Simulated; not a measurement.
# Formation energy and levels of the substitutional impurity F_O in Al2O3 (R-3c)

Wanted: the transition levels of a substitutional impurity in Al2O3 (R-3c), from a cell of 80 host atoms with 1 O taken out and 1 F put in.

Method: place-levels on PBEsol runs: charge-transition levels and formation energies with image-charge correction and potential alignment at the atomic sites; PAW set soft_1.

Experimental background.

For Al2O3, alpha (corundum) (high-purity reference sample), “Multi-petahertz electron interference in Cr:Al2O3 solid-state material” (2018, pmc:5906618) quotes earlier work: band gap (optical band gap of host from absorption) 8.7 eV [literature value quoted for a high-purity sample; optical absorption edge, temperature …].

### Step 1. The structure

The cell holds 80 atoms: 32 Al, 47 O and 1 F. Its edges and angles: a = 10.278 Å, b = 10.278 Å, c = 10.278 Å, α = 55.3°, β = 55.3°, γ = 55.3°. It derives from Al2O3 (space group R-3c). Nearest the centre at fractional (0.625, 0.278, 0.472): F49 at 0.00 Å, Al2 at 1.86 Å, Al41 at 1.86 Å, Al53 at 1.97 Å, Al54 at 1.97 Å, O16 at 2.53 Å, O80 at 2.53 Å, O58 at 2.62 Å.

As a file:

```xyz
80
Lattice="4.7733 2.7559 8.6752 -4.7733 2.7559 8.6752 0.0000 -5.5117 8.6752" Properties=species:S:1:pos:R:3 pbc="T T T"
Al    0.0000    0.0000    8.4317
Al    0.0000    0.0000   11.0876
Al    0.0000    0.0000    1.9253
Al    0.0000    0.0000    4.5811
O     0.9268   -1.3779    5.4220
O     1.6567    0.1137    7.5908
O    -1.6567   -0.1137    5.4220
O     0.7299    1.4916    5.4220
O    -0.7299   -1.4916    7.5908
O    -0.9268    1.3779    7.5908
Al    0.0000   -2.7559   12.7694
Al    0.0000   -2.7559   15.4252
Al    0.0000   -2.7559    6.2629
Al    0.0000   -2.7559    8.9188
O     0.9268   -4.1338    9.7597
O     1.6567   -2.6422   11.9285
O    -1.6567   -2.8696    9.7597
O     0.7299   -1.2642    9.7597
O    -0.7299   -4.2475   11.9285
O    -0.9268   -1.3779   11.9285
Al   -2.3867    1.3779   12.7694
Al   -2.3867    1.3779   15.4252
Al   -2.3867    1.3779    6.2629
Al   -2.3867    1.3779    8.9188
O    -1.4598    0.0000    9.7597
O    -0.7299    1.4916   11.9285
O    -4.0434    1.2642    9.7597
O    -1.6567    2.8696    9.7597
O    -3.1166   -0.1137   11.9285
O    -3.3135    2.7559   11.9285
Al   -2.3867   -1.3779   17.1070
Al   -2.3867   -1.3779   19.7628
Al   -2.3867   -1.3779   10.6005
Al   -2.3867   -1.3779   13.2564
O    -1.4598   -2.7559   14.0973
O    -0.7299   -1.2642   16.2661
O    -4.0434   -1.4916   14.0973
O    -1.6567    0.1137   14.0973
O    -3.1166   -2.8696   16.2661
O    -3.3135    0.0000   16.2661
Al    2.3867    1.3779   12.7694
Al    2.3867    1.3779   15.4252
Al    2.3867    1.3779    6.2629
Al    2.3867    1.3779    8.9188
O     3.3135    0.0000    9.7597
O     4.0434    1.4916   11.9285
O     0.7299    1.2642    9.7597
O     3.1166    2.8696    9.7597
F     1.6567   -0.1137   11.9285
O     1.4598    2.7559   11.9285
Al    2.3867   -1.3779   17.1070
Al    2.3867   -1.3779   19.7628
Al    2.3867   -1.3779   10.6005
Al    2.3867   -1.3779   13.2564
O     3.3135   -2.7559   14.0973
O     4.0434   -1.2642   16.2661
O     0.7299   -1.4916   14.0973
O     3.1166    0.1137   14.0973
O     1.6567   -2.8696   16.2661
O     1.4598    0.0000   16.2661
Al    0.0000    2.7559   17.1070
Al    0.0000    2.7559   19.7628
Al    0.0000    2.7559   10.6005
Al    0.0000    2.7559   13.2564
O     0.9268    1.3779   14.0973
O     1.6567    2.8696   16.2661
O    -1.6567    2.6422   14.0973
O     0.7299    4.2475   14.0973
O    -0.7299    1.2642   16.2661
O    -0.9268    4.1338   16.2661
Al    0.0000    0.0000   21.4446
Al    0.0000    0.0000   24.1004
Al    0.0000    0.0000   14.9382
Al    0.0000    0.0000   17.5940
O     0.9268   -1.3779   18.4349
O     1.6567    0.1137   20.6037
O    -1.6567   -0.1137   18.4349
O     0.7299    1.4916   18.4349
O    -0.7299   -1.4916   20.6037
O    -0.9268    1.3779   20.6037
```

Known beforehand: the electronic dielectric constant, (3.29, 3.29, 3.26), and the static one, (9.66, 9.66, 11.75), from a response run on this crystal (DFPT, PBEsol) at that run's own cell.

The cell's shortest repeat is 9.5 Å.

### Step 2. What was run first

Levels follow from differences of total energies between charge states, each relaxed by itself.

Random displacements of about 0.05 Å break the site symmetry at the start, so that the relaxation can reach a distorted minimum if there is one. Forces are taken at one point at (¼, ¼, ¼). The cell holds 1 electron more than the neutral one, with a uniform background that keeps it neutral on the whole.

The sampling was tested on the host first: at the k-points planned (1x1x1 shifted 0.25 0.25 0.25) its energy lies 0.004 eV an atom from the dense-mesh value, under the bound of 0.02 eV set for this test; that bounds the host's error, not the defect's.

One of the inputs; charge, spin and start change from state to state.

Input file qm1.relax/input.yaml:

```yaml
crystal:
  lattice:
    - [2.38665266, 1.37793456, 4.33762254]
    - [-2.38665266, 1.37793456, 4.33762254]
    - [0.0, -2.75586912, 4.33762254]
  atoms:
    - { symbol: Al, position: [0.6479532, 0.6479532, 0.6479532] }
    - { symbol: Al, position: [0.8520468, 0.8520468, 0.8520468] }
    - { symbol: Al, position: [0.1479532, 0.1479532, 0.1479532] }
    - { symbol: Al, position: [0.3520468, 0.3520468, 0.3520468] }
    - { symbol: O, position: [0.44416831, 0.05583169, 0.75] }
    - { symbol: O, position: [0.94416831, 0.25, 0.55583169] }
    - { symbol: O, position: [0.05583169, 0.75, 0.44416831] }
    - { symbol: O, position: [0.75, 0.44416831, 0.05583169] }
    - { symbol: O, position: [0.25, 0.55583169, 0.94416831] }
    - { symbol: O, position: [0.55583169, 0.94416831, 0.25] }
  supercell: [2, 2, 2]
  defects: [{ substitution: { at: 48, symbol: F } }]
total_charge: -1
basis:
  ecutwfc: 420
  xc_grid: 2
hamiltonian:
  xc: pbesol
  pseudopotentials: { kind: paw, paw: { folder: soft_1 }, xc_functional: pbe }
kpoints:
  mp_grid: { grid: [1, 1, 1], shift: [0.25, 0.25, 0.25] }
scf:
  occupations: { method: fixed }
  max_iter: 100
output:
  forces: true
  charged_corrections: { epsilon: [3.29, 3.29, 3.26], static_epsilon: [9.66, 9.66, 11.75] }
relax:
  f_tol: 0.02
  max_steps: 80
  random_displacement: { amplitude: 0.05, seed: 6392 }
checkpoint:
  write: "../qm1.relax.run"
  compress: false
  write_wavefunctions: true
  write_every: 100000
```

Started as:

```bash
$ dft run input.yaml --threads 4 --pin off --max-ram 7536MiB --backend cpu --events-out ev --progress --plain --runs-dir out
```

Defect states can disperse in a cell of this size, so the energy is taken again at a 2×2×2 shifted mesh, on the relaxed structure.

The run of this state that the levels use, under PBEsol:

Input file qm1.point/input.yaml:

```yaml
crystal:
  checkpoint: "../qm1.relax.run"
  host: checkpoint
total_charge: -1
basis:
  ecutwfc: 420
  xc_grid: 2
hamiltonian:
  xc: pbesol
  pseudopotentials: { kind: paw, paw: { folder: soft_1 }, xc_functional: pbe }
kpoints:
  mp_grid: { grid: [2, 2, 2], shift: [0.5, 0.5, 0.5] }
scf:
  occupations: { method: fermi_dirac, width: 0.01 }
  max_iter: 100
output:
  forces: true
  eigenvalues: true
  charged_corrections:
    epsilon: [3.29, 3.29, 3.26]
    static_epsilon: [9.66, 9.66, 11.75]
    defect_position: [0.625, 0.277916, 0.472084]
  eigenstates: { localisation: true }
  populations: true
  band_densities: [{ bands: [v1, v1] }, { bands: [c1, c1] }]
  write_density: true
  write_potential: true
  volumetric_format: npy
checkpoint:
  read: "../qm1.relax.run"
  write: "../qm1.point.run"
  compress: false
  write_wavefunctions: false
  write_every: 100000
```

Relaxations under PBEsol at one point at (¼, ¼, ¼); times on 4 threads of Intel Xeon Platinum 8175M at 2.50GHz (Skylake/Cascade Lake), shared host:

```
charge  moment (μB)  occupations    outcome  steps  largest displacement against the far atoms (Å)     time
    −1            0        fixed  converged      5                                            0.15     57 s
     0            1        fixed  converged      5                                            0.14  2.1 min
    +1            0        fixed  converged      5                                            0.14     60 s
```

Single points under PBEsol at a 2×2×2 shifted mesh; times on 4 threads of Intel Xeon Platinum 8175M at 2.50GHz (Skylake/Cascade Lake), shared host:

```
charge  moment (μB)  occupations    outcome     time
    −1            0  fermi-dirac  converged     56 s
     0            1  fermi-dirac  converged  3.1 min
    +1            0  fermi-dirac  converged     65 s
```

Distances (Å) from F49 to the nearest atoms after relaxation with PBEsol:

| charge | moment (μB) | 1. | 2. | 3. | 4. | 5. | 6. |
| --- | --- | --- | --- | --- | --- | --- | --- |
| −1 | 0 | Al 1.93 | Al 1.93 | Al 2.19 | Al 2.19 | O 2.61 | O 2.61 |
| 0 | 1 | Al 1.94 | Al 1.94 | Al 2.19 | Al 2.19 | O 2.59 | O 2.59 |
| +1 | 0 | Al 1.94 | Al 1.94 | Al 2.18 | Al 2.18 | O 2.58 | O 2.58 |

### Step 3. Levels against the band edges, PBEsol

A charged cell interacts with its images and the background, and its potential has another zero than the host's. place-levels removes the first by a point-charge model, screened by the static dielectric constant since the ions have relaxed around the charge, and the second by comparing potentials at atoms far from the defect.

The host is a run of the defect-free crystal in the same cutoffs, grids and k-points, so that basis and sampling errors cancel in part in the differences. The host is run in a cell of 10 atoms on a matching mesh. Its band edges are searched through the zone by a band path, so the gap is smaller than, or equal to, that on the mesh. Chemical potentials are energies per atom of O (O2 molecule) and F (F2 molecule), run with the same functional and cutoff.

Input file levels.point.yaml:

```yaml
host:
  run: host.point.run
states: [qm1.point.run, q0_M1.point.run, qp1.point.run]
geometry_from:
  qm1.point.run: qm1.relax.run
  q0_M1.point.run: q0_M1.relax.run
  qp1.point.run: qp1.relax.run
  host.point.run: host.relax.run
chemical_potentials:
  O:
    energy: -558.291301
    dataset: <sha256 of the dataset>
  F:
    energy: -797.650638
    dataset: "<sha256 of the dataset>"
epsilon: [3.29, 3.29, 3.26]
static_epsilon: [9.66, 9.66, 11.75]
vertical:
  - { from: qm1.point.run, to: qm1.point_neutral.run }
  - { from: qp1.point.run, to: qp1.point_neutral.run }
```

Started as:

```bash
$ dft place-levels levels.point.yaml -- --threads 4 --pin off --max-ram 7536MiB
```

Numbers of over 12 decimals in the logs are rounded to 6 here.

Log:

```text
[... repeated set-up lines and file paths are left out, and long positions are rounded to six places ...]
(+1/0) 6.051 eV above the valence edge (+6.593 eV without the band-filling correction), in the conduction band; not on the lower envelope
(0/-1) 6.038 eV above the valence edge (+6.926 eV without the band-filling correction), 0.000 eV under the conduction edge; not on the lower envelope
(+1/-1) 6.044 eV above the valence edge (+6.759 eV without the band-filling correction), in the conduction band: charges between them are lowest nowhere
formation energy of charge +1: -2.221 eV with the Fermi level at the valence edge
formation energy of charge 0: +3.830 eV with the Fermi level at the valence edge
formation energy of charge -1: +9.868 eV with the Fermi level at the valence edge
vertical -1 to 0: no energy, since no alignment is typed
  the change from vertical[0].from (qm1.point.run) to vertical[0].to (qm1.point_neutral.run): by its potential at epsilon [3.29, 3.29, 3.26] it stands at 0.625 0.224 0.526, with an rms radius of about 4.6 Å (2.7 2.6 2.6 Å across the planes of the cell's [...]
vertical +1 to 0: no energy, since no alignment is typed
  the change from vertical[1].from (qp1.point.run) to vertical[1].to (qp1.point_neutral.run): by its potential at epsilon [3.29, 3.29, 3.26] it stands at 0.625 0.232 0.518, with an rms radius of about 4.3 Å (2.5 2.4 2.4 Å across the planes of the cell's [...]
  edges by pbesol, gap 6.038 eV; the host is sampled to repeats of 19.09 Å
  the defect's cells are sampled to repeats of 19.09 Å, like sampling
  charge +1: -44080.2490 eV with its correction of +0.222 eV, at epsilon [9.66, 9.66, 11.75], aligned at sites: -0.0068 eV, mean over 29 atomic sites at or beyond 4.77 Å from the defect at [0.6250, 0.2779, 0.4721], with +0.000000 for the charge's moments and [...]
  charge 0: +0.000 eV for its dipole among its images, +0.000 omitted
  charge -1: -44051.7201 eV with its correction of +0.100 eV, at epsilon [9.66, 9.66, 11.75], aligned at sites: +0.1285 eV, mean over 29 atomic sites at or beyond 4.77 Å from the defect at [0.6250, 0.2779, 0.4721], with +0.000000 for the charge's moments and [...]
  of states[2] (qp1.point.run): it parts from the run at its places by a charge that spreads by about 2.5 Å along one vector (1.4 Å or more is wide), by its potential at epsilon [3.29, 3.29, 3.26], taken for that of held ions (one typed too small widens it), [...]
  of states[1] (q0_M1.point.run): a band-filling correction moves a carrier to the host's band edge, which changes its energy by -0.542 eV; [...]
  of states[0] (qm1.point.run): how wide its charge is, is not read beside other atoms or cores, and a band state would take no correction. [...]
  of vertical[0].from (qm1.point.run): it parts from the run at its places by a charge that spreads by about 2.7 Å along one vector (1.4 Å or more is wide), by its potential at epsilon [3.29, 3.29, 3.26], taken for that of held ions (one typed too small [...]
  of vertical[0].to (qm1.point_neutral.run): its moments are held at its close (magnetization.spin_locking), by a field of 0.388 eV a Bohr magneton, and its energy and levels are of the state that this holds: a run that lets them go can end lower
  of vertical[1].from (qp1.point.run): it parts from the run at its places by a charge that spreads by about 2.5 Å along one vector (1.4 Å or more is wide), by its potential at epsilon [3.29, 3.29, 3.26], taken for that of held ions (one typed too small [...]
  of vertical[1].to (qp1.point_neutral.run): its moments are held at its close (magnetization.spin_locking), by a field of 0.408 eV a Bohr magneton, and its energy and levels are of the state that this holds: a run that lets them go can end lower
```

The job ended after 0.78 s (4 threads of Intel Xeon Platinum 8175M at 2.50GHz (Skylake/Cascade Lake), shared host).

Levels between the charges placed, in eV above the valence top:

|  | gap (eV) | (+1/0) | (0/−1) |
| --- | --- | --- | --- |
| PBEsol | 6.04 | 6.05 | 6.04 |

Corrections by state:

```csv
charge,moment (μB),image terms and alignment (eV),band filling (eV),ε used,"over the lowest of its charge, as the program ranks them, band filling apart (eV)"
+1,0.0,0.222,-,"principal values (9.66, 9.66, 11.75)",0.000
0,1.0,0.000,-0.542,-,0.000
−1,0.0,0.100,-1.429,"principal values (9.66, 9.66, 11.75)",0.000
```

The charged structures listed were also run neutral, and place-levels reads from each pair, by the potential or the spins, how wide the charge is by which they differ; that can be the carrier of either run.

```
charge  rms radius (Å)  spread where it is widest against the cell (Å)  wide from (Å)  reading
    +1             4.3                                            2.53           1.36     wide
    −1             4.6                                            2.74           1.36     wide
```

The neutral runs of these pairs need not share the spin of the lowest neutral state, and very wide values only mean spread over the cell.

From the program's caveats on the states, each cut to its opening words:

- charge +1: it parts from the run at its places by a charge that spreads by about 2.5 Å along one vector (1.4 Å or more is wide), by its potential at epsilon [3.29, 3.29, [...]
- charge 0 (1 μB): a band-filling correction moves a carrier to the host's band edge, which changes its energy by -0.542 eV
- charge 0 (1 μB): its moments are held at its close (magnetization.spin_locking), by a field of 0.400 eV a Bohr magneton, and its energy and levels are of the state that this [...]
- charge −1: how wide its charge is, is not read beside other atoms or cores, and a band state would take no correction
- charge −1: a band-filling correction moves a carrier to the host's band edge, which changes its energy by -1.429 eV
- charge −1: the host's ions (past the first shell or, of a walk that freed a part, those that it held) aren't shown at rest: they stand up to 0.049 Å off their sites, 0.23 [...]

The host's formation energy from the elements is -3.093 eV per atom; it sets how far the chemical potentials can move.

Formation energies (eV), Al-rich (Δμ(Al) = 0.00 eV, Δμ(O) = -5.15 eV, Δμ(F) = 0.00 eV):

```csv
charge,Fermi level at the valence top,at the conduction bottom
+1,-7.38,-1.34
0,-1.33,-1.33
−1,4.71,-1.33
```

Formation energies (eV), O-rich (Δμ(O) = 0.00 eV, Δμ(Al) = -7.73 eV, Δμ(F) = 0.00 eV):

```
charge  Fermi level at the valence top  at the conduction bottom
    +1                           -2.22                      3.82
     0                            3.83                      3.83
    −1                            9.87                      3.83
```

### Step 4. Effect of the sampling

The relaxations' own energies give the levels at their sampling, for comparison.

Input file levels.relax_mesh.yaml:

```yaml
host:
  run: host.relax.run
states: [qm1.relax.run, q0_M1.relax.run, qp1.relax.run]
chemical_potentials:
  O:
    energy: -558.291301
    dataset: <sha256 of the dataset>
  F:
    energy: -797.650638
    dataset: "<sha256 of the dataset>"
```

Started as:

```bash
$ dft place-levels levels.relax_mesh.yaml -- --threads 4 --pin off --max-ram 7536MiB
```

Log:

```text
(+1/0) 5.952 eV above the valence edge, 0.085 eV under the conduction edge
[...]
formation energy of charge +1: -2.220 eV with the Fermi level at the valence edge
formation energy of charge 0: +3.731 eV with the Fermi level at the valence edge
formation energy of charge -1: +9.795 eV with the Fermi level at the valence edge
  edges by pbesol, gap 6.036 eV; the host is sampled to repeats of 9.55 Å
[... the lines on each state left out ...]
```

Elapsed: 0.26 s, on 4 threads.

Levels between neighbouring charges, in eV above the valence top:

```
                        gap (eV)  (+1/0)  (0/−1)
one point at (¼, ¼, ¼)      6.04    5.95    6.06
  a 2×2×2 shifted mesh      6.04    6.05    6.04
```

Going from one point at (¼, ¼, ¼) to a 2×2×2 shifted mesh moves formation energies against the elements by up to 0.10 eV; band-filling terms, which differ between samplings, are in these energies.

### Step 5. Summary of results

| Property | Result |
| --- | --- |
| gap of the host | 6.04 eV (PBEsol) |
| level (plus 1/0) | 6.05 eV above the valence top, past the conduction bottom, not a change between lowest states (6.59 eV above the valence top without the band-filling term) |
| level (0/minus 1) | 6.04 eV above the valence top, at the conduction bottom, not a change between lowest states (6.93 eV above the valence top without the band-filling term) |
| lowest of the charges placed, just above the valence top (0.02 eV) | +1 |
| lowest of the charges placed, just below the conduction bottom (0.02 eV) | +1 |
| lowest formation energy at mid-gap of the charges run, Al-rich | -4.36 eV |
| lowest formation energy at mid-gap of the charges run, O-rich | 0.80 eV |

What this shows: Of the charges placed (−1, 0 and +1), +1 is the lowest from 0.02 eV above the valence top to 0.02 eV below the conduction bottom, a gap of 6.04 eV. Charges above +1 were not placed, so these runs say nothing of levels that involve them. States placed: +1 at 0 μB; 0 at 1 μB; −1 at 0 μB. Other spin states or structures, where not listed, weren't placed. The program finds carriers beyond a band edge of the host and adds a band-filling term at charge −1 (-1.43 eV) and 0 (-0.54 eV); steps to such a charge show no bound level, and a defect level inside a band would be read the same way. F is taken at its element; compounds, which aren't counted here, bound the chemical potentials and would shift these formation energies. The lowest formation energy (Al-rich) is negative across the gap, so the defect would form by itself: these chemical potentials lie beyond what competing compounds allow, or the host is unstable against it. Going from one point at (¼, ¼, ¼) to a 2×2×2 shifted mesh moves formation energies against the elements by up to 0.10 eV; band-filling terms, which differ between samplings, are in these energies. Limits: PBEsol makes the gap too small and tends to spread out bound carriers; where a gas molecule sets a chemical potential or the host's formation energy, its binding is uncorrected; force components of up to 0.29 eV/Å remain in a run at the final settings.

Calculation against experiment:

```
                                                                                                 quantity  measured           PBEsol
band gap (least gap of the host; the measured gap is an optical one, which needn't be the least gap) (eV)       8.7  6.04 (-2.66 eV)
```

Measured values from pmc:5906618 (2018).

Verdict: The band gap is off by -2.66 eV: a clear miss. Local and semilocal functionals usually give gaps below the measured ones. An optical gap can lie under the band gap by the exciton's binding. Zero-point and thermal motion shift the measured gap.

[Logs are printed without paths, hosts, clocks, repeated set-up lines and the standing remarks that a program may print on its own settings, such as how far it seeks lower states.]

[Hosts, paths, dates, database ids (printed as entryN), source tags and the programs' standing remarks are cut or masked in the printed files.]

[Where a table of states has a column of steps, it counts the stored structures, which are thinned; the runs took as many ionic steps or more.]

[A defect's name tells the site on which it was built; relaxed atoms can leave that site.]

[For some hosts the program warned that the k-mesh of the response run may be too coarse for force constants and the static dielectric constant; such warnings are not shown here.]
